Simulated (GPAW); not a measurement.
Records of electronic-structure calculations.

```xyz
2
Lattice="0.000 3.018 3.018 3.018 0.000 3.018 3.018 3.018 0.000" Properties=species:S:1:pos:R:3 pbc="T T T" subject="Optical response of InAs" method="DFT, RPBE, plane-wave PAW (GPAW data sets), scalar-relativistic, RPA, optical limit (and 2 further levels or steps)" program="GPAW 26.7.0" settings_of_one_run="response mesh 16×16×16, line width 0.15 eV, carrier damping 0.05 eV, local field cutoff 80 eV, cutoff 400 eV, RPA kernel" cost="3 runs, 95 s in all on 1 thread of Intel Xeon Platinum 8375C at 2.90GHz (Ice Lake), shared host (the runs of this entry)" notes="The database entry behind the starting cell differs from later determinations by our own check (about 0.4 % short). GPAW’s carrier term has the form −ωp²/(ω + i·rate)², which damps like twice the rate and fails at low energy, so the curves leave the lowest energies out. The carriers’ damping of 0.05 eV is typed, not computed; it shapes the response at the lowest energies. Spin-orbit coupling is left out although heavy atoms are present." main_peak_of_the_optical_conductivity_above_1_ev_first_axis="4.29 eV" centre_of_weight_of_the_strongest_loss_peak_in_the_window_first_axis="14.1 eV"
In    0.000    0.000    0.000
As    4.527    4.527    4.527
```

[Machine, clock and banner lines and Python warnings are left out of the logs.]

[Logs are printed without paths, hosts, clocks, repeated set-up lines and the standing remarks that a program may print on its own settings, such as how far it seeks lower states.]

[Hosts, paths, dates, database ids (printed as entryN), source tags and the programs' standing remarks are cut or masked in the printed files.]
